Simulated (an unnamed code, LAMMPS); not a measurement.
**What do other settings change for ionic liquid ethylpyridinium formate at 400 K (176 atoms)?**

Density of this cell: 1.08 g/cm³. The cell holds 176 atoms: 64 C, 8 N, 88 H and 16 O. Its edges and angles: a = 12.355 Å, b = 12.355 Å, c = 12.355 Å, α = 90.0°, β = 90.0°, γ = 90.0°. 8 ethylpyridinium, 8 formate placed at random, at 1.08 g/cm³; overlaps pushed apart, then 10 ps at 700 K with MMFF94 bonds, angles, torsions, charges and radii (Halgren, J. Comput. Chem. 17, 490 (1996)) in harmonic and 12-6 forms; charges of ions scaled by 0.8. Snapshot after 30 ps at 400 K and fixed volume.

Geometry: as in the input.

Reference run: Kohn-Sham DFT, PBE+D4, PAW (set soft_2), plane waves (unnamed code), cutoff 420 eV, Γ point, gaussian smearing of 0.05 eV.

```
r.m.s. force component                           : 1.005 eV/Å
pressure                                         : 1.446 GPa
gap (highest filled to lowest empty level) : 1.071 eV
SCF cycles                                       : 12
time                                             : 12 s on 8 threads of Intel Xeon 6975P-C (Granite Rapids), shared host
```

**Question.** The same geometry is run again with each of these changes. How far do the results move, and how long does each run take?
- own harder PAW set (930 eV)
- cutoff 250 eV
- rPW86 exchange with PBE correlation+rVV10
- functional RPBE+D4
- basis.xc_grid = 3, scf.mixing.algorithm = "msr1", scf.mixing.beta = 0.1 and scf.mixing.ndim = 4

Each row is set against the plane-wave reference (Kohn-Sham DFT, PBE+D4, PAW (set soft_2), plane waves; r.m.s. force component 1.01 eV/Å). Energies are set beside the reference only for runs with its functional, potentials and electron count. The program adds a Pulay correction for the finite basis to its stress, so pressure follows the cutoff otherwise than in a code without one. Times are for 8 threads of Intel Xeon 6975P-C (Granite Rapids), shared host. The reference's time includes grids, which some other runs skip.

```
                                                                                            run  Δ force, r.m.s. (meV/Å)  share of r.m.s. force (%)  Δ energy (meV/atom)  Δ pressure (GPa)  Δ gap (eV)  cycles   time  host memory (GiB)
                                                                                      reference                        -                          -                    -                 -           -      12   12 s                2.6
                                                                    own harder PAW set (930 eV)                     5.50                      0.547                    -           -0.0156      8.0e-4      14   37 s                8.0
                                                                                  cutoff 250 eV                      214                       21.3                  469              2.36      0.0584      12  6.5 s                1.4
                                                      rPW86 exchange with PBE correlation+rVV10                     99.6                       9.91                    -             0.397      0.0713      12   17 s                3.1
                                                                             functional RPBE+D4                     90.9                       9.04                    -             0.570     -0.0508      11   10 s                2.7
basis.xc_grid = 3, scf.mixing.algorithm = "msr1", scf.mixing.beta = 0.1 and scf.mixing.ndim = 4                     0.01                      0.001              -0.0034                 0     -1.0e-4      13   12 s                3.1
```

Among the changes of functional, dispersion, potentials or spin set against this reference, rPW86 exchange with PBE correlation+rVV10 moves the forces most, by 100 meV/Å r.m.s. (9.9 %). Among numerical settings the force difference runs from 0.01 meV/Å (basis.xc_grid = 3, scf.mixing.algorithm = "msr1", scf.mixing.beta = 0.1 and scf.mixing.ndim = 4) to 214 meV/Å (cutoff 250 eV). 

[Logs are printed without paths, hosts, clocks, repeated set-up lines and the standing remarks that a program may print on its own settings, such as how far it seeks lower states.]

[Hosts, paths, dates, database ids (printed as entryN), source tags and the programs' standing remarks are cut or masked in the printed files.]

[The MMFF94 radii named for the starting cell were scaled by 0.96; in molecules described by MMFF94, hydrogen bound to N, O or S took a small fixed 12-6 site in their place.]
